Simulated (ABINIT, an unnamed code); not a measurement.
# Ba2SrWO6 (R-3): G0W0 with ABINIT, start to end, part 2 of 2

How does a plane-wave GW calculation on Ba2SrWO6 (R-3) run from the first input to the gap?

ABINIT 10.8.3; PBEsol and many-body steps on it, plane waves. Known limits of the many-body steps: not at the basis limit; no spin-orbit coupling; coarse k mesh.

So far. Step 2 (Ground state): The gap is direct, at (0.500, 0.500, 0.000). Step 3 (Empty states on the mesh, 2×2×2 mesh, 468 bands): On this mesh the gap is 2.840 eV.

### 4. Screening, 2×2×2 mesh, 426 bands, screening to 217.7 eV

The RPA dielectric matrix is built and inverted for each q.

This step: RPA screening on PBEsol, plane waves, norm-conserving pseudopotentials.

run.abi reads:

```
acell 3*1.0 Angstrom
rprim 
  3.108866162398 1.794904715713 4.968253647208
  -3.108866162398 1.794904715713 4.968253647208
  0.000000000000 -3.589809431492 4.968253647184
ntypat 4
znucl 56 38 74 8
natom 10
typat 1 1 2 3 4 4 4 4 4 4
xred 
  0.746828000000 0.746828000000 0.746828000000
  0.253172000000 0.253172000000 0.253172000000
  0.000000000000 0.000000000000 0.000000000000
  0.500000000000 0.500000000000 0.500000000000
  0.782256000000 0.285898000000 0.660721000000
  0.714102000000 0.339279000000 0.217744000000
  0.285898000000 0.660721000000 0.782256000000
  0.660721000000 0.782256000000 0.285898000000
  0.339279000000 0.217744000000 0.714102000000
  0.217744000000 0.714102000000 0.339279000000
pp_dirpath "pseudos"
pseudos "Ba.upf, Sr.upf, W.upf, O.upf"
ecut 36
ngkpt 2 2 2
nshiftk 1
shiftk 0 0 0
kptopt 1
chksymbreak 0
istwfk *1
occopt 1
irdwfk 1
optdriver 3
nband 426
ecuteps 8
inclvkb 2
awtr 1
symchi 1
indata_prefix "in"
outdata_prefix "out"
tmpdata_prefix "tmp"
```

Started as:

```bash
$ OMP_NUM_THREADS=1 mpirun -n 8 abinit run.abi > log
```

Numbers of over 12 decimals in the logs are rounded to 6 here.

Log:

```text
.Version 10.8.3 of ABINIT. v10.8.2 released Aug 2026.

 Symmetries : space group R-3 (#148); Bravais hR (rhombohedral)
[... echo of the input left out ...]
== DATASET  1 ==================================================================
-   mpi_nproc: 8, omp_nthreads: 1 (-1 if OMP is not activated)

--- !DatasetInfo
iteration_state: {dtset: 1, }
dimensions: {natom: 10, nkpt: 4, mband: 426, nsppol: 1, nspinor: 1, nspden: 1, mpw: 11612, }
cutoff_energies: {ecut:  36.0, pawecutdg:  -1.0, }
electrons: {nelect:   8.00000000E+01, charge:   0.00000000E+00, occopt:   1.00000000E+00, tsmear:   1.00000000E-02, }

 SCREENING: Calculation of the susceptibility and dielectric matrices

 Based on a program developped by R.W. Godby, V. Olevano, G. Onida, and L. Reining.
 Incorporated in ABINIT by V. Olevano, G.-M. Rignanese, and M. Torrent.
.Using double precision arithmetic ; gwpc =  8

[... cell and pseudopotentials left out ...]
--------------------------------------------------------------------------------

 ==== K-mesh for the wavefunctions ====
 Number of points in the irreducible wedge :     4
[... list of points left out ...]
 Together with  6 symmetry operations and time-reversal symmetry
 yields     8 points in the full Brillouin Zone.

 ==== Q-mesh for the screening function ====
 Number of points in the irreducible wedge :     4
[... list of points left out ...]
 Together with  6 symmetry operations and time-reversal symmetry
 yields     8 points in the full Brillouin Zone.

 setmesh: FFT mesh size selected  =    45x   45x   45
          total number of points  =        91125

 vcoul_init : cutoff-mode = AUXILIARY_FUNCTION
 q-points for optical limit:   1
     1)      0.000010    0.000020    0.000030

- screening: taking advantage of time-reversal symmetry
- Maximum band index for partially occupied states nbvw = 40
- Remaining bands to be divided among processors   nbcw = 386
- Number of bands treated by each node ~48

 Number of electrons calculated from density =   80.0000; Expected =   80.0000
 average of density, n =  0.071268
 r_s =    1.4963
 omega_plasma =   25.7515 [eV]

 calculating chi0 at frequencies [eV] :
  1    0.000000E+00    0.000000E+00
  2    0.000000E+00    2.575153E+01

--------------------------------------------------------------------------------
  q-point number  1        q = ( 0.000000, 0.000000, 0.000000) [r.l.u.]
--------------------------------------------------------------------------------
[... chi0 elements left out ...]
 For q-point:  0.000010 0.000020 0.000030
  dielectric constant =   4.5273
  dielectric constant without local fields =   5.4175

  Average fulfillment of the sum rule on Im[epsilon] for q-point    1 :     81.88  [%]
[... wings left out ...]
  q-point number  2        q = ( 0.500000, 0.000000, 0.000000) [r.l.u.]
--------------------------------------------------------------------------------
[... chi0 elements left out ...]
  Average fulfillment of the sum rule on Im[epsilon] for q-point    2 :     85.26  [%]

 [... 2 further q-points ...]
```

This step gave:

```
ε∞ with local fields, on this mesh, along the program's q direction : 4.527
the same without local fields                                       : 5.418
plasma frequency                                                    : 25.75 eV
plane waves in the screening matrix                                 : 1241
```

Local fields lower ε∞ by 16 %. On a Γ-centred mesh this coarse the value itself is usually too large, while a short band sum pulls it down.

### 5. Self-energy, 2×2×2 mesh, 426 bands, screening to 217.7 eV

The self-energy is evaluated for the states that the input lists, and the levels follow from it, in one-shot runs by the linearised quasiparticle equation.

This step: G0W0 on PBEsol, plane waves, norm-conserving pseudopotentials.

run.abi: that of step 4 with these lines changed.

```diff
@@ -31,8 +31,17 @@
 irdwfk 1
-optdriver 3
+optdriver 4
 nband 426
+gwcalctyp 0
+ecutsigx 36
+symsigma 1
+nkptgw 2
+kptgw 
+  0.5000000000 0.5000000000 0.0000000000
+  0.0000000000 0.0000000000 0.0000000000
+bdgw 
+  39 42
+  38 43
 ecuteps 8
-inclvkb 2
-awtr 1
-symchi 1
+irdscr 1
+ppmodel 1
 indata_prefix "in"
```

Log:

```text
.Version 10.8.3 of ABINIT. v10.8.2 released Aug 2026.

 Symmetries : space group R-3 (#148); Bravais hR (rhombohedral)
[... echo of the input left out ...]
== DATASET  1 ==================================================================
-   mpi_nproc: 8, omp_nthreads: 1 (-1 if OMP is not activated)

--- !DatasetInfo
iteration_state: {dtset: 1, }
dimensions: {natom: 10, nkpt: 4, mband: 426, nsppol: 1, nspinor: 1, nspden: 1, mpw: 11612, }
cutoff_energies: {ecut:  36.0, pawecutdg:  -1.0, }
electrons: {nelect:   8.00000000E+01, charge:   0.00000000E+00, occopt:   1.00000000E+00, tsmear:   1.00000000E-02, }

 SIGMA: Calculation of the GW corrections

 Based on a program developped by R.W. Godby, V. Olevano, G. Onida, and L. Reining.
 Incorporated in ABINIT by V. Olevano, G.-M. Rignanese, and M. Torrent.
.Using double precision arithmetic ; gwpc =  8

[... cell and pseudopotentials left out ...]
--------------------------------------------------------------------------------

 ==== K-mesh for the wavefunctions ====
 Number of points in the irreducible wedge :     4
[... list of points left out ...]
 Together with  6 symmetry operations and time-reversal symmetry
 yields     8 points in the full Brillouin Zone.

 ==== Q-mesh for screening function ====
 Number of points in the irreducible wedge :     4
[... list of points left out ...]
 Together with  6 symmetry operations and time-reversal symmetry
 yields     8 points in the full Brillouin Zone.

 vcoul_init : cutoff-mode = AUXILIARY_FUNCTION
 q-points for optical limit:   1
     1)      0.000010    0.000020    0.000030
 setmesh: FFT mesh size selected  =    64x   64x   64
          total number of points  =       262144

 Number of electrons calculated from density =   80.0000; Expected =   80.0000
 average of density, n =  0.071268
 r_s =    1.4963
 omega_plasma =   25.7515 [eV]

 === KS Band Gaps ===
  >>>> For spin  1
   Minimum direct gap =   2.8401 [eV], located at k-point      :   0.5000  0.5000  0.0000
   Fundamental gap    =   2.8401 [eV], Top of valence bands at :   0.5000  0.5000  0.0000
                                       Bottom of conduction at :   0.5000  0.5000  0.0000
 SIGMA fundamental parameters:
 PLASMON POLE MODEL  1
 number of plane-waves for SigmaX                11581
 number of plane-waves for SigmaC and W           1241
 number of plane-waves for wavefunctions         11581
 number of bands                                   426
 number of independent spin polarizations            1
 number of spinorial components                      1
 number of k-points in IBZ                           4
 number of q-points in IBZ                           4
 number of symmetry operations                       6
 number of k-points in BZ                            8
 number of q-points in BZ                            8
 number of frequencies for dSigma/dE                 9
 frequency step for dSigma/dE [eV]                0.25
 number of omega for Sigma on real axis              0
 max omega for Sigma on real axis  [eV]           0.00
 zcut for avoiding poles [eV]                     0.10

 EPSILON^-1 parameters (SCR file):
 dimension of the eps^-1 matrix on file           1241
 dimension of the eps^-1 matrix used              1241
 number of plane-waves for wavefunctions         11581
 number of bands                                   426
 number of q-points in IBZ                           4
 number of frequencies                               2
 number of real frequencies                          1
 number of imag frequencies                          1

 matrix elements of self-energy operator (all in [eV])

 Perturbative Calculation

--- !SelfEnergy_ee
iteration_state: {dtset: 1, }
kpoint     : [   0.500,    0.500,    0.000, ]
spin       : 1
KS_gap     :    2.840
QP_gap     :    4.380
Delta_QP_KS:    1.540
data: !SigmaeeData |
     Band     E0 <VxcDFT>   SigX SigC(E0)      Z dSigC/dE  Sig(E)    E-E0       E
       39   4.911 -19.480 -24.188   4.313   0.774  -0.292 -19.786  -0.305   4.606
       40   5.291 -19.062 -23.685   4.331   0.766  -0.306 -19.286  -0.224   5.067
       41   8.131 -15.245  -9.765  -3.870   0.817  -0.223 -13.929   1.316   9.447
       42   9.023 -17.856 -12.278  -3.671   0.796  -0.256 -16.338   1.518  10.541

--- !SelfEnergy_ee
iteration_state: {dtset: 1, }
kpoint     : [   0.000,    0.000,    0.000, ]
spin       : 1
KS_gap     :    3.329
QP_gap     :    4.913
Delta_QP_KS:    1.585
data: !SigmaeeData |
     Band     E0 <VxcDFT>   SigX SigC(E0)      Z dSigC/dE  Sig(E)    E-E0       E
       38   5.089 -18.559 -23.170   4.278   0.767  -0.304 -18.814  -0.255   4.833
       39   5.089 -18.559 -23.170   4.278   0.767  -0.304 -18.814  -0.255   4.833
       40   5.121 -18.869 -23.578   4.396   0.765  -0.306 -19.109  -0.240   4.881
       41   8.449 -16.074 -10.878  -3.534   0.809  -0.236 -14.729   1.345   9.794
       42   8.495 -16.216 -10.905  -3.613   0.810  -0.235 -14.841   1.375   9.870
       43   8.495 -16.216 -10.905  -3.613   0.810  -0.235 -14.841   1.375   9.870

== END DATASET(S) ==============================================================
================================================================================

 -outvars: echo values of variables after computation  --------
           etotal      0.0000000000E+00
            nband         426
             nkpt           4
          spgroup         148
 [... the other variables as echoed above ...]

 Calculation completed.
```

Numbers from this step:

| Property | Result |
| --- | --- |
| G0W0 gap on the points computed | 4.380 eV |
| starting gap on the mesh | 2.840 eV |
| k of the valence top | 0.5, 0.5, 0 |
| k of the conduction bottom | 0.5, 0.5, 0 |
| Z at the valence top | 0.766 |
| Z at the conduction bottom | 0.817 |
| least direct G0W0 gap on the computed points | 4.380 eV |

The gap on the mesh goes from 2.84 eV to 4.38 eV, a correction of +1.54 eV.

Limits: finite bands, cutoff and mesh; no spin-orbit coupling; coarse k mesh. v1 is the top filled band, c1 the lowest empty one. Levels before and after the correction, in eV, zero at the valence-band top of each column:

|  | conduction bottom | valence top |
| --- | --- | --- |
| Kohn-Sham | 2.84 | 0.00 |
| G0W0 | 4.38 | 0.00 |

|  | level | energy (eV) |
| --- | --- | --- |
| Kohn-Sham | (0.5 0.5 0) v2 | -0.380 |
| Kohn-Sham | (0.5 0.5 0) v1 | 0.000 |
| Kohn-Sham | (0.5 0.5 0) c1 | 2.840 |
| Kohn-Sham | (0.5 0.5 0) c2 | 3.732 |
| G0W0 | (0.5 0.5 0) v2 | -0.461 |
| G0W0 | (0.5 0.5 0) v1 | 0.000 |
| G0W0 | (0.5 0.5 0) c1 | 4.380 |
| G0W0 | (0.5 0.5 0) c2 | 5.474 |

### 7. What came out

```json
{"PBEsol gap": "2.84 eV, direct", "G0W0 gap on the mesh": "4.38 eV", "GW settings": "2×2×2 mesh, 426 bands, screening to 217.7 eV, Godby-Needs plasmon pole", "known limits": "not at the basis limit; no spin-orbit coupling; coarse k mesh"}
```

**Reading.** G0W0 moves the gap on the mesh from 2.84 eV to 4.38 eV (+1.54 eV), with Z of 0.77 and 0.82 at the edges. Local fields lower the RPA ε∞ on this mesh from 5.42 to 4.53; a Γ-centred mesh this coarse tends to raise both, most where the direct gap is narrow, while a short band sum lowers them. Only 2 of the mesh's irreducible points were corrected, so a valley elsewhere could overtake. The dearest step here is «empty states on the mesh». Bands and cutoff are finite, so the gap is not at the basis limit. The miss can reach some tenths of an eV and take either sign; the mesh is an error of its own. In the G0W0 run levels were corrected at 2 k points alone, so a gap called «on the mesh» is the least over those, and an edge elsewhere would be missed. The 2×2×2 mesh is coarse for this cell, which bears on the long-range parts of exchange and screening. The many-body steps are scalar-relativistic: spin-orbit coupling is not in them.

[Paths, hosts, dates, memory and timing lines, banners, echoed tables and standing remarks are left out of the program output.]

[Logs are printed without paths, hosts, clocks, repeated set-up lines and the standing remarks that a program may print on its own settings, such as how far it seeks lower states.]

[Runs of the session that timed out or met a known fault of the program may be left out.]

[Hosts, paths, dates, database ids (printed as entryN), source tags and the programs' standing remarks are cut or masked in the printed files.]

[G0W0 gaps are taken among the corrected bands and points alone; a level outside them can change the order at an edge.]

[Where the unnamed code stands beside ABINIT at settings called matched, ABINIT's density can come from a denser mesh and the files from another edition; pairs whose starting gaps differed by over 0.03 eV were left out, so agreement reads better than it is.]
